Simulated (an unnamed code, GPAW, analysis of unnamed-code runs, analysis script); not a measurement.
# H_i in Be3N2 (P6_3/mmc): levels and formation energies (GPAW)

At which Fermi levels does H_i in Be3N2 (P6_3/mmc) change its charge? Model: a cell of 120 host atoms with 1 H put in.

Program: GPAW 26.7.0. Level of theory: GPAW plane-wave PAW DFT, PBEsol. Results are calculated unless marked as measured.

### 1. The structure

The cell holds 121 atoms: 72 Be, 48 N and 1 H. Cell: a = 9.829 Å, b = 9.829 Å, c = 9.710 Å, α = 90.0°, β = 90.0°, γ = 120.0°. It derives from Be3N2 (space group P6_3/mmc). Nearest the centre at fractional (0.500, 0.771, 0.750): H121 at 0.00 Å, N118 at 1.03 Å, Be107 at 1.43 Å, Be48 at 1.43 Å, Be94 at 1.96 Å, Be97 at 1.96 Å, N89 at 2.01 Å, N60 at 2.01 Å.

Screening for the image-charge correction: ε∞ = (4.54, 4.54, 5.47), ε0 = (11.71, 11.71, 32.82), computed on the host (DFPT, PBEsol (unnamed code)).

The cell's shortest repeat is 9.7 Å.

### 2. GPAW: the charge states

Each charge needs its own total energy at its own relaxed structure. GPAW starts from the structures that the unnamed code relaxed in the same cell. A uniform background keeps charged cells neutral.

Method: GPAW plane-wave PAW DFT, PBEsol. One state in full; the table below says how the others differ.

run.py

```python
import numpy as np
from ase.io import read, write
from ase.parallel import parprint, world
from gpaw import GPAW, PW
from gpaw import setup_paths
from ase.optimize import BFGS

setup_paths.insert(0, '.')
atoms = read('POSCAR')
calc = GPAW(mode=PW(550),
            xc='PBEsol',
            kpts=[[0.25, 0.25, 0.25]],
            charge=-1,
            occupations={'name': 'fermi-dirac', 'width': 0.001},
            nbands=201,
            convergence={'density': 1e-05, 'forces': 0.001},
            maxiter=150,
            symmetry='off',
            txt='gpaw.txt')
atoms.calc = calc
opt = BFGS(atoms, trajectory='relax.traj', logfile='-')
done = opt.run(fmax=0.02, steps=80)
parprint('Converged:', done)
energy = atoms.get_potential_energy()
forces = atoms.get_forces()
parprint(f'Energy: {energy:.6f} eV, largest force {np.linalg.norm(forces, axis=1).max():.4f} eV/A')
calc.write('gs.gpw')
write('final.xyz', atoms)
for s in range(calc.get_number_of_spins()):
    parprint('Levels (eV), spin', s, calc.get_eigenvalues(kpt=0, spin=s)[-16:].round(3))
field = calc.get_electrostatic_potential()
if world.rank == 0:
    np.save('potential.npy', field)
field = calc.get_pseudo_density()
if world.rank == 0:
    np.save('density.npy', field)
```

POSCAR

```
Be N  Be N  Be N  Be N  H 
 1.0000000000000000
     8.5118833649483978    4.9143381520636549    0.0000000000000000
    -8.5118833649483978    4.9143381520636549    0.0000000000000000
     0.0000000000000000    0.0000000000000000    9.7100566440778042
 Be  N   Be  N   Be  N   Be  N   H  
  18  12  18  12  18  12  18  12   1
Direct
 -0.0000645342712512  0.3328213584874443  0.0771352201531295
  0.1665900695371997  0.1658430808657584  0.0773351518082855
[... 36 atom lines left out ...]
  0.3640911455430835  0.8327766635173091  0.9118352002089984
[... 8 atom lines left out ...]
  0.3329336315305312  0.6656767944183053  0.7240072546205590
[... 11 atom lines left out ...]
  0.3303151325453623  0.8326976519131730  0.7425699896731275
[... 7 atom lines left out ...]
  0.6364923297710781 -0.0306689452501318  0.9117970061820039
[... 7 atom lines left out ...]
  0.4999835591603462 -0.0002096346192576  0.7240330176863699
[... 12 atom lines left out ...]
  0.6696530480735832  0.0023945495805021  0.7424425513595422
[... 4 atom lines left out ...]
  0.4999584797818818  0.6586274688042463  0.5742252739041247
[... 2 atom lines left out ...]
  0.4998632790339221  0.6968182948862174  0.9117894550225434
[... 8 atom lines left out ...]
  0.4999185239790842  0.4997959904096369  0.7654492569714798
  0.6669779259776287  0.8327148327764562  0.7240743481890738
[... 10 atom lines left out ...]
  0.4999542499847748  0.6630812877715716  0.7425709385817505
[... 2 atom lines left out ...]
  0.5001798490669365  0.8330061963362823  0.8686559470202965
```

On the command line:

```
> gpaw-setup -f PBEsol Be H N
> OMP_NUM_THREADS=1 mpirun -n 4 gpaw python run.py > stdout
```

What it wrote:

```text
[shortened: banners, details of potentials and solvers, and blank lines are left out]
Input parameters:
  mode=PW(ecut=550.0),
  charge=-1,
  convergence={'density': 1e-05, 'forces': 0.001},
  kpts=KPoints(kpts=array([[0.25, 0.25, 0.25]])),
  maxiter=150,
  nbands=201,
  occupations=Occupations(name='fermi-dirac', width=0.001),
  symmetry=Symmetry(point_group=False, time_reversal=False),
  xc=XC(name='PBEsol')
Atoms  # Å, Bohr magnetons
|     | symbol |         x |         y |         z |    initial magnetic moments |
|   0 |     Be | -2.833486 |  1.635280 |  0.748987 | ( 0.0000,  0.0000,  0.0000) |
[...]
Unit cell  # Å
| periodic |         x |        y |        z |  lengths |     angles |
|      yes |  8.511883 | 4.914338 | 0.000000 | 9.828676 |  90.000000 |
|      yes | -8.511883 | 4.914338 | 0.000000 | 9.828676 |  90.000000 |
|      yes |  0.000000 | 0.000000 | 9.710057 | 9.710057 | 120.000000 |
Number of symmetries: 1
|   | kind |            matrix            |
| 0 |  E   |  1, 0, 0,  0, 1, 0,  0, 0, 1 |
BZ-sampling:
  Number of BZ points: 1
  Number of IBZ points: 1
K-points  # in reciprocal-cell coordinates
|   |                                coordinates |     weight |
| 0 | (  0.25000000,   0.25000000,   0.25000000) | 1.00000000 |
Plane wave coefficients: 23813
Cutoff: 550.0 eV
Spin-components: 1 (collinear spins)
Bands:           201
Projectors:      603
Spin-degeneracy: 2
Datatype:        complex128
Density:
  Valence electrons: 385.0
  Components: 1
  Grid points: [54 54 54]
  Charge: -1.0  # |e|
Potential:
  Grid points: [54 54 54]
species:
  Be:
    valence: 2
[...]
|iter:   2| | -856.891995 | -1.46 | -0.68 |      |
|iter:   3| | -813.151918 | -0.24 | -0.72 |      |
|iter:   4| | -813.097244 | -1.69 | -1.29 |      |
[...]
|iter:  10| | -813.130591c| -6.95 | -4.27 |      |
|iter:  11| | -813.130590c| -7.33 | -4.56 |      |
|iter:  12| | -813.130590c| -7.91c| -5.07c|      |
|iter:  13| | -813.130590c| -8.06c| -5.37c|-3.27c|
Converged in 13 steps
[...]
Energy contributions relative to reference atoms: (reference = -99336.719345)
Energy contributions:
  Kinetic:         737.217555
  Coulomb:        -585.552102
  Zero:             -1.445727
  External:          0.000000
  Xc:             -963.350316
  Entropy:          -0.000000
[...]
Free energy:    -813.130590
  Extrapolated:   -813.130590
[...]
Fermi level: 8.949
[...]
| band index |      eig [eV] | occ [0-2] |
|          0 |        -9.151 |     2.000 |
[...]
Gap: 3.898 eV
[...]
Forces  # eV/Ang
|        x |        y |        z |
| -0.00095 |  0.00408 | -0.00342 |  # Be   0
[...]
SCF iterations
|iter     | |      energy | eigst |  dens |force |
[...]
Converged in 8 steps
[...]
Energy contributions relative to reference atoms: (reference = -99336.719345)
Energy contributions:
  Kinetic:         737.084173
  Coulomb:        -585.450660
  Zero:             -1.445519
  External:          0.000000
  Xc:             -963.319233
  Entropy:          -0.000000
[...]
Free energy:    -813.131239
  Extrapolated:   -813.131239
[...]
Fermi level: 8.949
[...]
| band index |      eig [eV] | occ [0-2] |
|          0 |        -9.151 |     2.000 |
[...]
Gap: 3.891 eV
[...]
Forces  # eV/Ang
|        x |        y |        z |
| -0.00082 | -0.00144 |  0.00104 |  # Be   0
[key lines of the parts left out:]
dipole moment: (24.949945, 1.475667, -87.069470)  # |e|*Ang
```

Elapsed: 3.8 min, on 4 MPI ranks of Arm Neoverse V2, shared host; peak memory 2.5 GiB; 15 min of CPU time.

The runs, on 4 MPI ranks of Arm Neoverse V2, shared host:

| charge | moment held (μB) | k-points | occupations | outcome | force calls | largest force component (eV/Å) | time |
| --- | --- | --- | --- | --- | --- | --- | --- |
| −1 | no spin | one point at (¼, ¼, ¼) | 0.001 eV wide | converged | 3 | 0.018 | 3.8 min |
| +1 | no spin | one point at (¼, ¼, ¼) | 0.001 eV wide | converged | 5 | 0.012 | 5.2 min |
| 0 | 1 | one point at (¼, ¼, ¼) | 0.001 eV wide | converged | 3 | 0.015 | 7.6 min |

### 3. Corrections and levels

A charged cell interacts with its periodic copies and the background. The energy of a point charge, screened by the host's static dielectric constant, removes the leading part. The potential at far atoms (Gaussian weight of 0.7 Å), less the host's and less the model's, gives a shift, which enters times the charge.

The host is the defect-free supercell at the same k-points; band edges come from the unit cell, dense mesh. Chemical potentials: Be (hcp), H (H2 molecule) and N (N2 molecule), in the same program.

GPAW, by state, in eV:

| charge | moment (μB) | energy over the host, electrons at the valence top | point-charge term | shift at far sites | its spread | correction |
| --- | --- | --- | --- | --- | --- | --- |
| −1 | 0 | 1.028 | 0.124 | 0.030 | 0.054 | 0.094 |
| 0 | 1 | -0.157 | 0.000 | 0.021 | 0.033 | 0.000 |
| +1 | 0 | -3.680 | 0.124 | 0.030 | 0.059 | 0.154 |

Potentials at atomic sites for charge −1, some of the atoms:

| atom | distance from the model charge, at the starting site (Å) | potential less the host's (eV) | point-charge model (eV) |
| --- | --- | --- | --- |
| N118 | 1.066 | 0.059 | 0.442 |
| Be39 | 2.330 | 0.286 | 0.134 |
| N51 | 2.960 | -0.163 | 0.117 |
| N79 | 3.435 | -0.162 | 0.037 |
| N30 | 3.772 | 0.043 | -0.038 |
| Be95 | 4.108 | 0.098 | -0.040 |
| Be32 | 4.305 | 0.062 | -0.012 |
| N28 | 4.491 | 0.039 | -0.055 |
| Be12 | 4.658 | -0.009 | -0.033 |
| N115 | 4.857 | 0.064 | 0.093 |
| Be104 | 4.926 | -0.003 | 0.056 |
| N57 | 5.386 | 0.043 | 0.008 |
| Be1 | 5.625 | 0.019 | -0.059 |
| Be44 | 5.992 | -0.022 | -0.044 |
| Be13 | 6.431 | -0.034 | -0.060 |

Levels between the charges obtained, the lowest state of each, in eV from the valence top:

| level | corrected | uncorrected |
| --- | --- | --- |
| (+1/0) | 3.369 | 3.523 |
| (0/−1) | 1.278 | 1.184 |

Limit set by the element alone; other compounds of these elements are not counted. Chemical potentials from the elements' reference states: Be 0.00 eV, N -2.78 eV, H 0.00 eV. Formation energies (Be-rich), with the Fermi level at the valence top and at the conduction bottom (gap 3.24 eV):

| charge | at valence top (eV) | at conduction bottom (eV) | correction included (eV) |
| --- | --- | --- | --- |
| +1 | -0.16 | 3.08 | 0.15 |
| 0 | 3.21 | 3.21 | 0.00 |
| −1 | 4.48 | 1.25 | 0.09 |

Fermi level (eV), lowest formation energy (eV) and a bar from the least value:
```
     0.00      -0.16 
     0.29       0.13 ####
     0.59       0.43 ########
     0.88       0.72 ############
     1.18       1.01 ###############
     1.47       1.31 ###################
     1.77       1.60 #######################
     2.06       1.90 ###########################
     2.36       2.13 ##############################
     2.65       1.83 ##########################
     2.94       1.54 ######################
     3.24       1.25 ##################
```

Limit set by the element alone; other compounds of these elements are not counted. Chemical potentials from the elements' reference states: N 0.00 eV, Be -1.86 eV, H 0.00 eV. Formation energy by charge state (N-rich; gap 3.24 eV):

| charge | at valence top (eV) | at conduction bottom (eV) | correction included (eV) |
| --- | --- | --- | --- |
| +1 | -0.16 | 3.08 | 0.15 |
| 0 | 3.21 | 3.21 | 0.00 |
| −1 | 4.48 | 1.25 | 0.09 |

```
Fermi level (eV)  lowest formation energy (eV)
            0.00                         -0.16
            0.29                          0.13
            0.59                          0.43
            0.88                          0.72
            1.18                          1.01
            1.47                          1.31
            1.77                          1.60
            2.06                          1.90
            2.36                          2.13
            2.65                          1.83
            2.94                          1.54
            3.24                          1.25
```

### 4. Outcome

```
gap of the host                                                                                            : 3.24 eV
level (plus 1/minus 1)                                                                                     : 2.32 eV above the valence top
formation energy at charge plus 1, Fermi level at the valence top, the exchanged atoms from their elements : -0.16 eV
```

In words: With GPAW, H_i has (+1/−1) at 2.32 eV above the valence top, in a gap of 3.24 eV (charges −1 to +1 were run). The largest correction, 0.154 eV at charge +1, is 0.124 eV from the point charge and 0.030 eV from the shift. Of the steps between neighbouring charges, (+1/0) (3.37 eV) lies outside the gap. Where such a step puts a carrier into a host band, it costs more at these k-points than at the band edge (no band-filling term is applied), and its value means little; where the carrier stays bound, the too small gap or a large relaxation puts the step outside. The step into charge 0 lies higher than the step out of it, so by these energies that charge is never the lowest (negative-U order). The largest move off an ideal site is 0.4 Å at charge +1 and 1.3 Å at −1; each charge was relaxed from one start, so a lower structure may have been missed. The added atom ends up to 1.3 Å from its starting site, where the model charge stands; other sites weren't tried, so a charge may sit in a place that isn't its lowest. Under Be-rich conditions the lowest formation energy of the charges run is negative for Fermi levels from 0.00 to 0.16 eV. Under N-rich conditions the lowest formation energy of the charges run is negative for Fermi levels from 0.00 to 0.16 eV. The foreign element is taken from its own standard phase; compounds that it forms with the host's elements would lower its chemical potential, for oxides and fluorides by several eV, and raise these energies as much, so the negative values may come from the reference alone. The elemental reference is the H2 molecule, taken at 0 K, with no correction of the binding and no zero-point energy. Limits: one k-point off the zone centre stands for the whole zone; PBEsol makes the gap too small and tends to spread out bound carriers.

[Logs are printed without paths, hosts, clocks, repeated set-up lines and the standing remarks that a program may print on its own settings, such as how far it seeks lower states.]

[Hosts, paths, dates, database ids (printed as entryN), source tags and the programs' standing remarks are cut or masked in the printed files.]

[Where a table of states has a column of steps, it counts the stored structures, which are thinned; the runs took as many ionic steps or more.]

[For some hosts the program warned that the k-mesh of the response run may be too coarse for force constants and the static dielectric constant; such warnings are not shown here.]
